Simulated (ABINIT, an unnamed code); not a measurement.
# InP (F-43m): from the cell to the phonon bands, part 2 of 4

Wanted: phonon bands, density of states and zone-centre response of InP (F-43m).

ABINIT 10.8.3; DFT LDA, scalar-relativistic, plane waves, HGH norm-conserving pseudopotentials.

So far. Step 2 (Relaxation): The volume changes by -4.9 % from the cell with which this run began. Step 5 (Zone-centre response): The acoustic modes at Γ come out as far as 0.8 cm⁻¹ from zero, where they should vanish, a small numerical error; the Born charges miss their sum rule by 0.010 e, which is good. The relaxed cell has a = 5.727 Å (conventional setting).

The database entry behind the starting cell differs from later determinations by our own check (0.1 to 0.3 % short, probably kX units), so it need not match the best structure at ambient conditions.

## (6) Modes with the sum rule

anaddb reads the merged derivatives, imposes the acoustic sum rule and charge neutrality, and adds the LO-TO term along chosen directions.

File anaddb.abi:

```
ddb_filepath "gamma_DDB"
output_file "anaddb.abo"
outdata_prefix "anaddb"
asr 1
chneut 1
enunit 2
eivec 1
nph1l 1
qph1l 0.0 0.0 0.0 1.0
dieflag 1
nph2l 3
qph2l 
    1.0 0.0 0.0 0.0
    0.0 0.0 1.0 0.0
    1.0 1.0 1.0 0.0
```

File mrgddb.in:

```
gamma_DDB
merged
2
dfpt_gammao_DS2_DDB
gso_DDB
```

Run with:

```bash
$ mrgddb < mrgddb.in > mrgddb.log
$ OMP_NUM_THREADS=1 anaddb anaddb.abi > anaddb.log
```

anaddb.abo, the main output file:

```text
[banners, grids, parts of the stress and lines that vanish by symmetry left out]
-outvars_anaddb: echo values of input variables ----------------------

 Flags :
[...]
Dielectric Tensor and Effective Charges
[...]
Effective charge tensors after
[...]
Phonon wavevector (reduced coordinates) :  0.00000  0.00000  0.00000
 Phonon energies in Hartree :
[...]
Phonon energies in meV     :
-  0.000000E+00  0.000000E+00  0.000000E+00  3.862152E+01  3.862152E+01
-  3.862152E+01
 Phonon frequencies in cm-1    :
-  0.000000E+00  0.000000E+00  0.000000E+00  3.115035E+02  3.115035E+02
-  3.115035E+02
 Phonon frequencies in Thz     :
-  0.000000E+00  0.000000E+00  0.000000E+00  9.338641E+00  9.338641E+00
-  9.338641E+00
 Phonon energies in Kelvin  :
-  0.000000E+00  0.000000E+00  0.000000E+00  4.481841E+02  4.481841E+02
-  4.481841E+02
[...]
-  1  0.00000000E+00  0.00000000E+00 -1.93977108E-03
-     0.00000000E+00  0.00000000E+00  0.00000000E+00
-  2  0.00000000E+00  0.00000000E+00 -1.93977100E-03
-     0.00000000E+00  0.00000000E+00  0.00000000E+00
[...]
-  1  0.00000000E+00  1.93977108E-03  0.00000000E+00
-     0.00000000E+00  0.00000000E+00  0.00000000E+00
-  2  0.00000000E+00  1.93977100E-03  0.00000000E+00
-     0.00000000E+00  0.00000000E+00  0.00000000E+00
[...]
-  1  1.93977109E-03  0.00000000E+00  0.00000000E+00
-     0.00000000E+00  0.00000000E+00  0.00000000E+00
-  2  1.93977101E-03  0.00000000E+00  0.00000000E+00
-     0.00000000E+00  0.00000000E+00  0.00000000E+00
[...]
-  1  0.00000000E+00  0.00000000E+00 -1.00748519E-03
-     0.00000000E+00  0.00000000E+00  0.00000000E+00
-  2  0.00000000E+00  0.00000000E+00  3.73475635E-03
-     0.00000000E+00  0.00000000E+00  0.00000000E+00
[...]
-  1  0.00000000E+00 -1.00748519E-03  0.00000000E+00
-     0.00000000E+00  0.00000000E+00  0.00000000E+00
-  2  0.00000000E+00  3.73475635E-03  0.00000000E+00
-     0.00000000E+00  0.00000000E+00  0.00000000E+00
[...]
-  1  1.00748519E-03  0.00000000E+00  0.00000000E+00
-     0.00000000E+00  0.00000000E+00  0.00000000E+00
-  2 -3.73475635E-03  0.00000000E+00  0.00000000E+00
-     0.00000000E+00  0.00000000E+00  0.00000000E+00
[...]
-     1         -0.000000     0.000000    -0.000000     0.000000
-     2          0.000000     0.000000     0.000000     0.000000
-     3          0.000000    -0.000000     0.000000     0.000000
-     4          0.000013    -0.000071    -2.891836     2.891836
-     5          0.000055    -2.891836     0.000071     2.891836
-     6          2.891836     0.000055     0.000013     2.891836
[...]
-   1     Real    0.0000E+00  0.0000E+00  0.0000E+00  0.0000E+00  0.0000E+00  0.0000E+00  0.0000E+00
[...]
-   2     Real    0.0000E+00  0.0000E+00  0.0000E+00  0.0000E+00  0.0000E+00  0.0000E+00  0.0000E+00
[...]
-   3     Real    0.0000E+00  0.0000E+00  0.0000E+00  0.0000E+00  0.0000E+00  0.0000E+00  0.0000E+00
[...]
-   4     Real    0.0000E+00  7.5596E-14  1.2513E-04 -1.3722E-14 -5.5831E-10  3.0757E-09  1.2513E-04
[...]
-   5     Real    4.5386E-14  1.2513E-04  7.5596E-14 -2.3831E-09  5.8574E-14 -3.0757E-09  1.2513E-04
[...]
-   6     Real    1.2513E-04  4.5386E-14  0.0000E+00  2.3831E-09  5.5825E-10  1.0632E-14  1.2513E-04
[...]
Phonon at Gamma, with non-analyticity in the
[...]
Phonon energies in Hartree :
[...]
Phonon energies in meV     :
-  0.000000E+00  0.000000E+00  0.000000E+00  3.862152E+01  3.862152E+01
-  4.319546E+01
 Phonon frequencies in cm-1    :
-  0.000000E+00  0.000000E+00  0.000000E+00  3.115035E+02  3.115035E+02
-  3.483948E+02
 Phonon frequencies in Thz     :
-  0.000000E+00  0.000000E+00  0.000000E+00  9.338641E+00  9.338641E+00
-  1.044461E+01
 Phonon energies in Kelvin  :
-  0.000000E+00  0.000000E+00  0.000000E+00  4.481841E+02  4.481841E+02
-  5.012624E+02
[...]
-  1  0.00000000E+00  0.00000000E+00 -1.93977108E-03
-     0.00000000E+00  0.00000000E+00  0.00000000E+00
-  2  0.00000000E+00  0.00000000E+00 -1.93977100E-03
-     0.00000000E+00  0.00000000E+00  0.00000000E+00
[...]
Phonon at Gamma, with non-analyticity in the
[...]
Phonon energies in Hartree :
[...]
Phonon energies in meV     :
-  0.000000E+00  0.000000E+00  0.000000E+00  3.862152E+01  3.862152E+01
-  4.319546E+01
 Phonon frequencies in cm-1    :
-  0.000000E+00  0.000000E+00  0.000000E+00  3.115035E+02  3.115035E+02
-  3.483948E+02
 Phonon frequencies in Thz     :
-  0.000000E+00  0.000000E+00  0.000000E+00  9.338641E+00  9.338641E+00
-  1.044461E+01
 Phonon energies in Kelvin  :
-  0.000000E+00  0.000000E+00  0.000000E+00  4.481841E+02  4.481841E+02
-  5.012624E+02
[...]
Phonon at Gamma, with non-analyticity in the
[...]
Phonon energies in Hartree :
[...]
Phonon energies in meV     :
-  0.000000E+00  0.000000E+00  0.000000E+00  3.862152E+01  3.862152E+01
-  4.319546E+01
 Phonon frequencies in cm-1    :
-  0.000000E+00  0.000000E+00  0.000000E+00  3.115035E+02  3.115035E+02
-  3.483948E+02
 Phonon frequencies in Thz     :
-  0.000000E+00  0.000000E+00  0.000000E+00  9.338641E+00  9.338641E+00
-  1.044461E+01
 Phonon energies in Kelvin  :
-  0.000000E+00  0.000000E+00  0.000000E+00  4.481841E+02  4.481841E+02
-  5.012624E+02
[...]
-  1  0.00000000E+00 -1.93977108E-03  0.00000000E+00
-     0.00000000E+00  0.00000000E+00  0.00000000E+00
-  2  0.00000000E+00 -1.93977101E-03  0.00000000E+00
-     0.00000000E+00  0.00000000E+00  0.00000000E+00
[...]
-  1  1.93977108E-03  0.00000000E+00  0.00000000E+00
-     0.00000000E+00  0.00000000E+00  0.00000000E+00
-  2  1.93977101E-03  0.00000000E+00  0.00000000E+00
-     0.00000000E+00  0.00000000E+00  0.00000000E+00
[...]
-  1  1.41053875E-04  6.31321378E-04 -7.72375253E-04
-     0.00000000E+00  0.00000000E+00  0.00000000E+00
-  2 -5.22887940E-04 -2.34031383E-03  2.86320177E-03
-     0.00000000E+00  0.00000000E+00  0.00000000E+00
[...]
-  1  8.10424628E-04 -5.27368553E-04 -2.83056075E-04
-     0.00000000E+00  0.00000000E+00  0.00000000E+00
-  2 -3.00425113E-03  1.95495981E-03  1.04929133E-03
-     0.00000000E+00  0.00000000E+00  0.00000000E+00
[...]
Direction                     Dielectric constant
[...]
0.00000   0.00000   1.00000     12.27858125
   1.00000   1.00000   1.00000     12.27858125
-
```

Numbers from this step:

| Item | Value |
| --- | --- |
| mean static dielectric constant | 12.28 |
| highest mode moved by the LO-TO term | 348.4 cm⁻¹ |

No LO-TO term; unit eigenvectors of the mass-weighted matrix, from anaddb's displacements. The modes at Γ (shares of kinetic energy by element, %):

| mode | frequency (cm⁻¹) | symmetry | In % | P % |
| --- | --- | --- | --- | --- |
| 1 | 0.0 | acoustic | 79 | 21 |
| 2 | 0.0 | acoustic | 79 | 21 |
| 3 | 0.0 | acoustic | 79 | 21 |
| 4 | 311.5 | T2 | 21 | 79 |
| 5 | 311.5 | T2 | 21 | 79 |
| 6 | 311.5 | T2 | 21 | 79 |

Displacements in mode 5 (311.5 cm⁻¹), the largest set to 1:
```
In1  0.00 -0.27  0.00
P2   0.00  1.00  0.00
```

Trace of the oscillator strength, degenerate modes summed. Lines of the infrared spectrum (strongest = 100):

```csv
position (cm⁻¹),lines merged,"IR intensity, relative"
312,3,100
```

Static dielectric tensor (ions relaxed, fixed cell):

```
12.28  0.00  0.00
 0.00 12.28  0.00
 0.00  0.00 12.28
```

The rule moves no optical mode by more than 0.1 cm⁻¹.

## (7) Sum rules set otherwise (asr 0)

Without the rule the raw error of the acoustic modes shows.

Changes to anaddb.abi since step 6:

```diff
@@ -3,4 +3,4 @@
 outdata_prefix "anaddb"
-asr 1
-chneut 1
+asr 0
+chneut 0
 enunit 2
```

mrgddb.in is that of step 6.

anaddb.abo, the main output file:

```text
[banners, grids, parts of the stress and lines that vanish by symmetry left out]
-outvars_anaddb: echo values of input variables ----------------------

 Flags :
[...]
Dielectric Tensor and Effective Charges
[...]
Effective charge tensors after
[...]
Phonon wavevector (reduced coordinates) :  0.00000  0.00000  0.00000
 Phonon energies in Hartree :
[...]
Phonon energies in meV     :
-  9.285976E-02  9.285977E-02  9.285979E-02  3.862192E+01  3.862192E+01
-  3.862192E+01
 Phonon frequencies in cm-1    :
-  7.489645E-01  7.489646E-01  7.489647E-01  3.115068E+02  3.115068E+02
-  3.115068E+02
 Phonon frequencies in Thz     :
-  2.245339E-02  2.245339E-02  2.245340E-02  9.338738E+00  9.338738E+00
-  9.338738E+00
 Phonon energies in Kelvin  :
-  1.077593E+00  1.077593E+00  1.077593E+00  4.481887E+02  4.481887E+02
-  4.481887E+02
[...]
-  1  0.00000000E+00 -2.31062165E-07 -1.93978179E-03
-     0.00000000E+00  0.00000000E+00  0.00000000E+00
-  2  0.00000000E+00 -2.31056148E-07 -1.93973127E-03
-     0.00000000E+00  0.00000000E+00  0.00000000E+00
[...]
-  1  2.41142616E-07 -1.93978177E-03  2.31068609E-07
-     0.00000000E+00  0.00000000E+00  0.00000000E+00
-  2  2.41136336E-07 -1.93973126E-03  2.31062591E-07
-     0.00000000E+00  0.00000000E+00  0.00000000E+00
[...]
-  1  1.93978179E-03  2.41148790E-07  0.00000000E+00
-     0.00000000E+00  0.00000000E+00  0.00000000E+00
-  2  1.93973127E-03  2.41142510E-07  0.00000000E+00
-     0.00000000E+00  0.00000000E+00  0.00000000E+00
[...]
-  1  0.00000000E+00  0.00000000E+00 -1.00746456E-03
-     0.00000000E+00  0.00000000E+00  0.00000000E+00
-  2  0.00000000E+00  0.00000000E+00  3.73477698E-03
-     0.00000000E+00  0.00000000E+00  0.00000000E+00
[...]
-  1  0.00000000E+00 -1.00746456E-03  0.00000000E+00
-     0.00000000E+00  0.00000000E+00  0.00000000E+00
-  2  0.00000000E+00  3.73477698E-03  0.00000000E+00
-     0.00000000E+00  0.00000000E+00  0.00000000E+00
[...]
-  1  1.00746456E-03  0.00000000E+00  0.00000000E+00
-     0.00000000E+00  0.00000000E+00  0.00000000E+00
-  2 -3.73477698E-03  0.00000000E+00  0.00000000E+00
-     0.00000000E+00  0.00000000E+00  0.00000000E+00
[...]
-     1         -0.000000     0.000001     0.007238     0.007238
-     2         -0.000001     0.007238    -0.000001     0.007238
-     3         -0.007238    -0.000001    -0.000000     0.007238
-     4          0.000062    -0.000069    -2.895456     2.895456
-     5          0.000011    -2.895456     0.000069     2.895456
-     6          2.895456     0.000011     0.000062     2.895456
[...]
-   1     Real    0.0000E+00  0.0000E+00  3.9426E-10  0.0000E+00 -1.0538E-14  4.6964E-14  3.9426E-10
[...]
-   2     Real    0.0000E+00  3.9426E-10  0.0000E+00 -4.9012E-14  0.0000E+00 -4.6965E-14  3.9426E-10
[...]
-   3     Real    3.9426E-10  0.0000E+00  0.0000E+00  4.9014E-14  1.0532E-14  0.0000E+00  3.9426E-10
[...]
-   4     Real    5.7657E-14  7.0508E-14  1.2545E-04 -6.3760E-14 -2.6894E-09  2.9741E-09  1.2545E-04
[...]
-   5     Real    0.0000E+00  1.2545E-04  7.0509E-14 -4.9172E-10  1.1658E-14 -2.9741E-09  1.2545E-04
[...]
-   6     Real    1.2545E-04  0.0000E+00  5.7656E-14  4.9178E-10  2.6894E-09  1.0543E-14  1.2545E-04
[...]
Phonon at Gamma, with non-analyticity in the
[...]
Phonon energies in Hartree :
[...]
Phonon energies in meV     :
-  9.285976E-02  9.285977E-02  9.780112E-02  3.862192E+01  3.862192E+01
-  4.320670E+01
 Phonon frequencies in cm-1    :
-  7.489645E-01  7.489646E-01  7.888193E-01  3.115068E+02  3.115068E+02
-  3.484855E+02
 Phonon frequencies in Thz     :
-  2.245339E-02  2.245339E-02  2.364821E-02  9.338738E+00  9.338738E+00
-  1.044733E+01
 Phonon energies in Kelvin  :
-  1.077593E+00  1.077593E+00  1.134935E+00  4.481887E+02  4.481887E+02
-  5.013929E+02
[...]
-  1  0.00000000E+00  2.31048535E-07  1.93978179E-03
-     0.00000000E+00  0.00000000E+00  0.00000000E+00
-  2  0.00000000E+00  2.31042518E-07  1.93973127E-03
-     0.00000000E+00  0.00000000E+00  0.00000000E+00
[...]
Phonon at Gamma, with non-analyticity in the
[...]
Phonon energies in Hartree :
[...]
Phonon energies in meV     :
-  9.285977E-02  9.285979E-02  9.780110E-02  3.862192E+01  3.862192E+01
-  4.320670E+01
 Phonon frequencies in cm-1    :
-  7.489646E-01  7.489647E-01  7.888190E-01  3.115068E+02  3.115068E+02
-  3.484855E+02
 Phonon frequencies in Thz     :
-  2.245339E-02  2.245340E-02  2.364820E-02  9.338738E+00  9.338738E+00
-  1.044733E+01
 Phonon energies in Kelvin  :
-  1.077593E+00  1.077593E+00  1.134935E+00  4.481887E+02  4.481887E+02
-  5.013929E+02
[...]
Phonon at Gamma, with non-analyticity in the
[...]
Phonon energies in Hartree :
[...]
Phonon energies in meV     :
-  9.285977E-02  9.285979E-02  9.780111E-02  3.862192E+01  3.862192E+01
-  4.320670E+01
 Phonon frequencies in cm-1    :
-  7.489645E-01  7.489647E-01  7.888191E-01  3.115068E+02  3.115068E+02
-  3.484855E+02
 Phonon frequencies in Thz     :
-  2.245339E-02  2.245340E-02  2.364820E-02  9.338738E+00  9.338738E+00
-  1.044733E+01
 Phonon energies in Kelvin  :
-  1.077593E+00  1.077593E+00  1.134935E+00  4.481887E+02  4.481887E+02
-  5.013929E+02
[...]
-  1  1.57219055E-03 -9.52030876E-04 -6.20167342E-04
-     0.00000000E+00  0.00000000E+00  0.00000000E+00
-  2  1.57214961E-03 -9.52006081E-04 -6.20151189E-04
-     0.00000000E+00  0.00000000E+00  0.00000000E+00
[...]
-  1  1.12014446E-03  1.12013963E-03  1.12013802E-03
-     0.00000000E+00  0.00000000E+00  0.00000000E+00
-  2  1.11913984E-03  1.11913501E-03  1.11913340E-03
-     0.00000000E+00  0.00000000E+00  0.00000000E+00
[...]
-  1  1.41104328E-04  6.31273738E-04 -7.72378066E-04
-     0.00000000E+00  0.00000000E+00  0.00000000E+00
-  2 -5.23088570E-04 -2.34019808E-03  2.86328665E-03
-     0.00000000E+00  0.00000000E+00  0.00000000E+00
[...]
-  1  8.10398746E-04 -5.27399306E-04 -2.82999441E-04
-     0.00000000E+00  0.00000000E+00  0.00000000E+00
-  2 -3.00423330E-03  1.95512464E-03  1.04910866E-03
-     0.00000000E+00  0.00000000E+00  0.00000000E+00
[...]
Direction                     Dielectric constant
[...]
0.00000   0.00000   1.00000     12.28471844
   1.00000   1.00000   1.00000     12.28471844
-
```

Zone-centre frequencies as printed; negative means imaginary. Modes:

```
mode  frequency (cm⁻¹)
   1              0.75
   2              0.75
   3              0.75
   4             311.5
   5             311.5
   6             311.5
```

[end of part 2 of 4]

[Host names and launcher messages were left out of these logs when they were recorded.]

[Logs are printed without paths, hosts, clocks, repeated set-up lines and the standing remarks that a program may print on its own settings, such as how far it seeks lower states.]

[Hosts, paths, dates, database ids (printed as entryN), source tags and the programs' standing remarks are cut or masked in the printed files.]
